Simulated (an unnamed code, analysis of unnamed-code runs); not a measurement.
**Where V_Al puts its levels in the gap of SrAl2S4 (Cccm)**

Charge states of V_Al in SrAl2S4 (Cccm), set against the band edges. Model: a cell of 56 host atoms with 1 Al taken out.

Main program and level: unnamed code; place-levels on PBEsol runs: charge-transition levels and formation energies with image-charge correction and potential alignment at the atomic sites.

## Step 1: The structure

The cell holds 55 atoms: 8 Sr, 15 Al and 32 S. Cell: a = 14.695 Å, b = 11.978 Å, c = 11.937 Å, α = 75.8°, β = 52.2°, γ = 52.0°. It derives from SrAl2S4 (space group Cccm). Nearest the centre at fractional (0.619, 0.381, 0.620): S30 at 2.25 Å, S47 at 2.27 Å, S53 at 2.27 Å, S27 at 2.29 Å, Al13 at 2.95 Å, Al14 at 2.98 Å, S25 at 3.71 Å, Sr4 at 3.76 Å.

Known beforehand: the electronic dielectric constant, (5.15, 4.65, 4.64), and the static one, (9.32, 8.46, 7.92), from a response run on this crystal (DFPT, PBEsol) at that run's own cell.

The cell's shortest repeat is 11.8 Å.

## Step 2: The runs of each charge state

Levels follow from differences of total energies between charge states, each relaxed by itself.

Each atom starts 0.05 Å or so off its site in a random direction: a symmetric start keeps its symmetry, and would miss off-centre moves and Jahn–Teller distortions. Forces are taken at the zone centre alone. The cell holds 1 electron more than the neutral one, with a uniform background that keeps it neutral on the whole.

The sampling was tested on the host first: at the k-points planned (1x1x1 Gamma-centred) its energy lies 0.005 eV an atom from the dense-mesh value, under the bound of 0.02 eV set for this test; that bounds the host's error, not the defect's.

One state's input; the others differ in charge, spin, start and seed, and in occupations where the table says so.

Input file qm1.relax_smeared/input.yaml:

```yaml
crystal:
  lattice:
    - [0.0, 10.36681709, 10.41477452]
    - [5.91708563, 0.0, 10.41477452]
    - [5.91708563, 10.36681709, 0.0]
  atoms:
    - { symbol: Sr, position: [0.375, 0.875, 0.125] }
    - { symbol: Sr, position: [0.375, 0.875, 0.625] }
    - { symbol: Sr, position: [0.875, 0.375, 0.125] }
    - { symbol: Sr, position: [0.875, 0.375, 0.625] }
[... 1 atom line left out ...]
    - { symbol: Sr, position: [0.125, 0.625, 0.875] }
    - { symbol: Sr, position: [0.625, 0.125, 0.375] }
    - { symbol: Sr, position: [0.625, 0.125, 0.875] }
[... 4 atom lines left out ...]
    - { symbol: Al, position: [0.38139061, 0.61860939, 0.88018632] }
    - { symbol: Al, position: [0.88139061, 0.11860939, 0.38018632] }
[... 9 atom lines left out ...]
    - { symbol: S, position: [0.32363615, 0.67636385, 0.09106717] }
    - { symbol: S, position: [0.32363615, 0.67636385, 0.59106717] }
[... 1 atom line left out ...]
    - { symbol: S, position: [0.82363615, 0.17636385, 0.59106717] }
[... 1 atom line left out ...]
    - { symbol: S, position: [0.17636385, 0.82363615, 0.90893283] }
    - { symbol: S, position: [0.67636385, 0.32363615, 0.40893283] }
    - { symbol: S, position: [0.67636385, 0.32363615, 0.90893283] }
[... 10 atom lines left out ...]
    - { symbol: S, position: [0.91743096, 0.41743096, 0.33256904] }
[... 1 atom line left out ...]
    - { symbol: S, position: [0.08256904, 0.08256904, 0.16743096] }
[... 2 atom lines left out ...]
    - { symbol: S, position: [0.58256904, 0.58256904, 0.66743096] }
[... 3 atom lines left out ...]
    - { symbol: S, position: [0.58256904, 0.08256904, 0.66743096] }
[... 1 atom line left out ...]
    - { symbol: S, position: [0.41743096, 0.41743096, 0.83256904] }
    - { symbol: S, position: [0.91743096, 0.91743096, 0.33256904] }
    - { symbol: S, position: [0.91743096, 0.91743096, 0.83256904] }
  host:
    repeats: [1, 1, 1]
    atoms:
      - { symbol: Sr, position: [0.375, 0.875, 0.125] }
      - { symbol: Sr, position: [0.375, 0.875, 0.625] }
      # ... 54 more atoms of the perfect host
total_charge: -1
basis:
  ecutwfc: 420
  xc_grid: 2
hamiltonian:
  xc: pbesol
kpoints:
  mp_grid: { grid: [1, 1, 1] }
scf:
  occupations: { method: fermi_dirac, width: 0.01 }
  max_iter: 60
output:
  forces: true
  charged_corrections:
    epsilon: [5.15, 4.65, 4.64]
    static_epsilon: [9.32, 8.46, 7.92]
    defect_position: [0.619155, 0.380845, 0.62021]
relax:
  f_tol: 0.01
  max_steps: 80
  random_displacement: { amplitude: 0.05, seed: 4402 }
checkpoint:
  write: "../qm1.relax_smeared.run"
  compress: false
  write_wavefunctions: true
  write_every: 100000
```

The run is started by

```console
> dft run input.yaml --threads 4 --pin off --max-ram 7536MiB --backend cpu --events-out ev --progress --plain --runs-dir out
```

The run of this state that the levels use, under PBEsol:

Input file qm1.point/input.yaml:

```yaml
crystal:
  checkpoint: "../qm1.relax_smeared.run"
  host: checkpoint
total_charge: -1
basis:
  ecutwfc: 420
  xc_grid: 2
hamiltonian:
  xc: pbesol
kpoints:
  mp_grid: { grid: [1, 1, 1] }
scf:
  occupations: { method: fermi_dirac, width: 0.01 }
  max_iter: 60
output:
  forces: true
  eigenvalues: true
  charged_corrections:
    epsilon: [5.15, 4.65, 4.64]
    static_epsilon: [9.32, 8.46, 7.92]
    defect_position: [0.619155, 0.380845, 0.62021]
  eigenstates: { localisation: true }
  populations: true
  band_densities: [{ bands: [v1, v1] }, { bands: [c1, c1] }]
  write_density: true
  write_potential: true
  volumetric_format: npy
  elf: true
checkpoint:
  read: "../qm1.relax_smeared.run"
  write: "../qm1.point.run"
  compress: false
  write_wavefunctions: false
  write_every: 100000
```

Relaxations under PBEsol at the zone centre alone; times on 4 threads of Arm Neoverse V1, shared host:

| charge | moment (μB) | occupations | outcome | steps | largest displacement against the far atoms (Å) | time |
| --- | --- | --- | --- | --- | --- | --- |
| −1 | 0 | fermi-dirac | converged | 13 | 0.28 | 2.2 min |
| −1 | 2 | fermi-dirac | converged | 5 | 0.15 | 80 s |
| 0 | 1 | fermi-dirac | converged | 24 | 0.72 | 6 min |
| 0 | 3 | fermi-dirac | converged | 11 | 0.31 | 2.4 min |

Single points under PBEsol at the zone centre alone; times on 4 threads of Arm Neoverse V1, shared host:

| charge | moment (μB) | occupations | outcome | time |
| --- | --- | --- | --- | --- |
| −1 | 0 | fermi-dirac | converged | 8.4 s |
| −1 | 2 | fermi-dirac | converged | 18 s |
| 0 | 1 | fermi-dirac | converged | 16 s |
| 0 | 3 | fermi-dirac | converged | 18 s |

Distances (Å) from the ideal centre to the nearest atoms after relaxation with PBEsol:

| charge | moment (μB) | 1. | 2. | 3. | 4. | 5. | 6. |
| --- | --- | --- | --- | --- | --- | --- | --- |
| −1 | 0 | S 2.08 | S 2.15 | S 2.42 | S 2.57 | Al 2.91 | Al 2.96 |
| −1 | 2 | S 2.21 | S 2.30 | S 2.31 | S 2.42 | Al 2.93 | Al 3.00 |
| 0 | 1 | S 1.60 | S 1.61 | S 2.28 | S 2.54 | Al 2.96 | Al 3.15 |
| 0 | 3 | S 1.99 | S 2.28 | S 2.29 | S 2.34 | Al 2.93 | Al 2.94 |

## Step 3: Levels against the band edges, PBEsol

A charged cell interacts with its images and the background, and its potential has another zero than the host's. place-levels removes the first by a point-charge model, screened by the static dielectric constant since the ions have relaxed around the charge, and the second by comparing potentials at atoms far from the defect.

The host is a run of the defect-free crystal in the same cutoffs, grids and k-points, so that basis and sampling errors cancel in part in the differences. Its band edges come from a run of the primitive cell that searches the zone for them. The host is run in a cell of 28 atoms on a matching mesh. Chemical potentials are energies per atom of Al (fcc), run with the same functional and cutoff.

Input file levels.point.yaml:

```yaml
host:
  run: host.point.run
  levels_from: { run: edges.point.run }
states: [qm1.point.run, qm1_M2.point.run, q0_M1.point.run, q0_M3.point.run]
geometry_from:
  qm1.point.run: qm1.relax_smeared.run
  qm1_M2.point.run: qm1_M2.relax_smeared.run
  q0_M1.point.run: q0_M1.relax_smeared.run
  q0_M3.point.run: q0_M3.relax_smeared.run
  host.point.run: host.relax.run
chemical_potentials:
  Al:
    energy: -524.553864
    dataset: <sha256 of the dataset>
epsilon: [5.15, 4.65, 4.64]
static_epsilon: [9.32, 8.46, 7.92]
vertical:
  - { from: qm1.point.run, to: qm1.point_neutral.run }
  - { from: qm1_M2.point.run, to: qm1_M2.point_neutral.run }
```

The run is started by

```console
> dft place-levels levels.point.yaml -- --threads 4 --pin off --max-ram 7536MiB
```

Numbers of over 12 decimals in the logs are rounded to 6 here.

Log:

```text
[... repeated set-up lines and file paths are left out, and long positions are rounded to six places ...]
(0/-1) 1.557 eV above the valence edge, 2.243 eV under the conduction edge
formation energy of charge 0: +5.721 eV with the Fermi level at the valence edge
formation energy of charge -1: +7.279 eV with the Fermi level at the valence edge
vertical -1 to 0: no energy, since no alignment is typed
  the change from vertical[0].from (qm1.point.run) to vertical[0].to (qm1.point_neutral.run): by its potential at epsilon [5.15, 4.65, 4.64] it stands at 0.646 0.360 0.637, with an rms radius of about 3.9 Å (2.3 2.7 1.7 Å across the planes of the cell's [...]
vertical -1 to 0: no energy, since no alignment is typed
  the change from vertical[1].from (qm1_M2.point.run) to vertical[1].to (qm1_M2.point_neutral.run): by its spins about the atoms it stands at 0.840 0.160 0.542, with an rms radius of about 0.6 Å (0.2 0.2 0.6 Å across the planes of the cell's vectors); [...]
  edges by pbesol of host.levels_from (edges.point.run), its mesh sampled to repeats of 31.24 Å (the valence edge +0.035 eV and the conduction edge -0.022 eV from those of the host's own run), gap 3.801 eV; the host is sampled to repeats of 11.83 Å
  the defect's cells are sampled to repeats of 11.83 Å, like sampling
  charge 0: +0.000 eV for its dipole among its images, +0.004 omitted
  charge -1: -64193.2370 eV with its correction of +0.383 eV, at epsilon [9.32, 8.46, 7.92], aligned at sites: -0.1599 eV, mean over 19 atomic sites at or beyond 5.92 Å from the host's site at [0.6187, 0.3813, 0.6198] by the defect at [0.6192, 0.3808, [...]
  charge 0: states[3] (q0_M3.point.run) stands 0.885 eV higher, with a moment of 3.00 μB against 1.00
  charge -1: states[0] (qm1.point.run) stands 0.235 eV higher, with a moment of 0.00 μB against 2.00
  states[0] (qm1.point.run): levels filled in part (TS 0.003 eV): its energy is of no whole electron's
  of states[2] (q0_M1.point.run): its only k-point is the zone centre, where a defect's energies can be off by tenths of an eV or more: see "From the zone centre to a mesh" in the quickstart; [...]
  of states[1] (qm1_M2.point.run): its only k-point is the zone centre, where a defect's energies can be off by tenths of an eV or more: see "From the zone centre to a mesh" in the quickstart; [...]
  of states[3] (q0_M3.point.run): its only k-point is the zone centre, where a defect's energies can be off by tenths of an eV or more: see "From the zone centre to a mesh" in the quickstart; [...]
  of states[0] (qm1.point.run): it parts from the run at its places by a charge that spreads by about 2.7 Å along one vector (1.6 Å or more is wide), by its potential at epsilon [5.15, 4.65, 4.64], taken for that of held ions (one typed too small widens it), [...]
  vertical[0].from (qm1.point.run): levels filled in part (TS 0.003 eV): its energy is of no whole electron's
  of vertical[0].from (qm1.point.run): its only k-point is the zone centre, where a defect's energies can be off by tenths of an eV or more: see "From the zone centre to a mesh" in the quickstart; [...]
  of vertical[0].to (qm1.point_neutral.run): its only k-point is the zone centre, where a defect's energies can be off by tenths of an eV or more: see "From the zone centre to a mesh" in the quickstart; [...]
  of vertical[1].from (qm1_M2.point.run): its only k-point is the zone centre, where a defect's energies can be off by tenths of an eV or more: see "From the zone centre to a mesh" in the quickstart; [...]
  of vertical[1].to (qm1_M2.point_neutral.run): its only k-point is the zone centre, where a defect's energies can be off by tenths of an eV or more: see "From the zone centre to a mesh" in the quickstart; [...]
```

Elapsed: 0.4 s, on 4 threads of Arm Neoverse V1, shared host.

Levels between the charges placed, in eV above the valence top:

|  | gap (eV) | (0/−1) |
| --- | --- | --- |
| PBEsol | 3.80 | 1.56 |

Corrections by state:

| charge | moment (μB) | image terms and alignment (eV) | band filling (eV) | ε used | over the lowest of its charge, as the program ranks them, band filling apart (eV) |
| --- | --- | --- | --- | --- | --- |
| 0 | 1.0 | 0.000 | - | - | 0.000 |
| −1 | 2.0 | 0.383 | - | principal values (7.92, 8.46, 9.32) | 0.000 |
| 0 | 3.0 | 0.000 | - | - | 0.885 |
| −1 | 0.0 | 0.381 | - | principal values (7.92, 8.46, 9.32) | 0.235 |

The charged structures listed were also run neutral, and place-levels reads from each pair, by the potential or the spins, how wide the charge is by which they differ; that can be the carrier of either run.

| charge | rms radius (Å) | spread where it is widest against the cell (Å) | wide from (Å) | reading |
| --- | --- | --- | --- | --- |
| −1 | 0.6 | 0.56 | 1.60 | narrow |

The neutral runs of these pairs need not share the spin of the lowest neutral state, and very wide values only mean spread over the cell.

From the program's caveats on the states, each cut to its opening words:

- charge 0 (1 μB), −1 (2 μB), 0 (3 μB), −1: its only k-point is the zone centre, where a defect's energies can be off by tenths of an eV or more
- charge 0 (1 μB), −1: its displacements don't fall off away from the defect: farther atoms stand 0.026 Å off the host's places
- charge −1 (2 μB): its displacements don't fall off away from the defect: farther atoms stand 0.023 Å off the host's places
- charge 0 (3 μB): its displacements don't fall off away from the defect: farther atoms stand 0.015 Å off the host's places
- charge 0 (3 μB): flagged: stability check not made
- charge −1: it parts from the run at its places by a charge that spreads by about 2.7 Å along one vector (1.6 Å or more is wide), by its potential at epsilon [5.15, 4.65, [...]

Chemical potentials of the elements' reference phases, run alike. Formation energy by charge state (elemental references; gap 3.80 eV):

| charge | at valence top (eV) | at conduction bottom (eV) | correction included (eV) |
| --- | --- | --- | --- |
| 0 | 5.72 | 5.72 | 0.00 |
| −1 | 7.28 | 3.48 | 0.38 |

```json
{"Fermi level (eV)": "0.00", "lowest formation energy (eV)": "5.72"}
{"Fermi level (eV)": "0.35", "lowest formation energy (eV)": "5.72"}
{"Fermi level (eV)": "0.69", "lowest formation energy (eV)": "5.72"}
{"Fermi level (eV)": "1.04", "lowest formation energy (eV)": "5.72"}
{"Fermi level (eV)": "1.38", "lowest formation energy (eV)": "5.72"}
{"Fermi level (eV)": "1.73", "lowest formation energy (eV)": "5.55"}
{"Fermi level (eV)": "2.07", "lowest formation energy (eV)": "5.20"}
{"Fermi level (eV)": "2.42", "lowest formation energy (eV)": "4.86"}
{"Fermi level (eV)": "2.76", "lowest formation energy (eV)": "4.51"}
{"Fermi level (eV)": "3.11", "lowest formation energy (eV)": "4.17"}
{"Fermi level (eV)": "3.46", "lowest formation energy (eV)": "3.82"}
{"Fermi level (eV)": "3.80", "lowest formation energy (eV)": "3.48"}
```

## Step 4: Summary of results

| Property | Result |
| --- | --- |
| gap of the host | 3.80 eV (PBEsol) |
| level (0/minus 1) | 1.56 eV above the valence top |
| lowest of the charges placed, just above the valence top (0.02 eV) | 0 |
| lowest of the charges placed, just below the conduction bottom (0.02 eV) | −1 |
| lowest formation energy at mid-gap of the charges run, elemental references | 5.38 eV |

In words: Of the charges placed (−1 and 0), the lowest changes at 1.56 eV (0/−1) above the valence top, in a gap of 3.80 eV. Charges above 0 and below −1 were not placed, so these runs say nothing of levels that involve them. States placed: 0 at 1 μB and 3 μB; −1 at 2 μB and 0 μB. Other spin states or structures, where not listed, weren't placed. Keep in mind: sampling at the zone centre alone can move energies of charged and open-shell states by tenths of an eV or more in cells of this size; PBEsol makes the gap too small and tends to spread out bound carriers.

[Logs are printed without paths, hosts, clocks, repeated set-up lines and the standing remarks that a program may print on its own settings, such as how far it seeks lower states.]

[Hosts, paths, dates, database ids (printed as entryN), source tags and the programs' standing remarks are cut or masked in the printed files.]

[Where a table of states has a column of steps, it counts the stored structures, which are thinned; the runs took as many ionic steps or more.]

[A defect's name tells the site on which it was built; relaxed atoms can leave that site.]

[For some hosts the program warned that the k-mesh of the response run may be too coarse for force constants and the static dielectric constant; such warnings are not shown here.]
